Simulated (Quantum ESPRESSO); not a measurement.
# LiBr: electronic free energy of the static lattice less the lowest against volume, fitted and tested on a withheld row

System: LiBr, 1 Li and 1 Br in the cell, space group Fm-3m. From the study “LiBr (Fm-3m): phonons against volume”.

Method: DFT LDA, scalar-relativistic, plane waves, GBRV ultrasoft pseudopotentials (Quantum ESPRESSO 7.5). Settings shared by all rows: cutoff 45 Ry, 8×8×8 k-mesh, fixed occupations, SCF threshold 1.00e-12 Ry. The supercell is 9.3 Å across at its narrowest and was not tested against a larger one: only its own wavevectors are exact, and acoustic branches between them, with the entropy at low temperature, can be off.

Each row is one run; the cell is scaled evenly and the fractional positions agree within 0.0002.

Results; the value marked ? is withheld (times on 8 MPI ranks of Intel Xeon at 2.70GHz, shared host):

| volume (Å³/atom) | electronic free energy of the static lattice less the lowest (meV/atom) | time |
| --- | --- | --- |
| 18.155 | ? | 3.4 s |
| 18.435 | 0.537 | 3.2 s |
| 18.716 | 0.000 | 3.6 s |
| 18.997 | 0.390 | 4 s |
| 19.278 | 1.603 | 3.6 s |
| 19.652 | 4.384 | 3.2 s |

**Question.** Choose a law, fit it, and give the withheld electronic free energy of the static lattice less the lowest (volume = 18.155 Å³/atom).

**Law.** Energy against volume follows the Birch–Murnaghan form, which is a polynomial in the Eulerian strain: second order (which fixes B′ at 4), a parabola in t = (V/18.997)^(−2/3) − 1. In symbols, E = c0 + c1 t + c2 t², with electronic free energy of the static lattice less the lowest in meV/atom.

**Fit.** Least squares on 5 rows gives c0 = 0.388, c1 = -81.3127 and c2 = 4371.64.

| volume (Å³/atom) | t | computed | fit | computed − fit |
| --- | --- | --- | --- | --- |
| 18.435 | 0.020222 | 0.537 | 0.5314 | 0.0056 |
| 18.716 | 0.0099844 | 0.000 | 0.0119 | -0.0119 |
| 18.997 | 0 | 0.390 | 0.3880 | 0.0020 |
| 19.278 | -0.0097412 | 1.603 | 1.5949 | 0.0081 |
| 19.652 | -0.022345 | 4.384 | 4.3878 | -0.0038 |

The slope vanishes at t = 0.0093, so the minimum lies at V = 18.997 × (1 + t)^(−3/2) = 18.74 Å³/atom. There B = V d²E/dV² = (4/9)(1 + t)² (d²E/dt²) / V = 33.9 GPa.

**Prediction.** At volume = 18.155 Å³/atom, t = 0.030685, so the law predicts 2.0091 meV/atom. The computed value is 1.961 meV/atom, 0.0481 below the prediction. The row lies beyond the fitted rows, so this is an extrapolation. The miss is 6.7 times the rms residual of the fit, 0.0072.

[Hosts, paths, dates, database ids (printed as entryN), source tags and the programs' standing remarks are cut or masked in the printed files.]

[A step with changed settings may run another functional than the one named; its input shows which.]
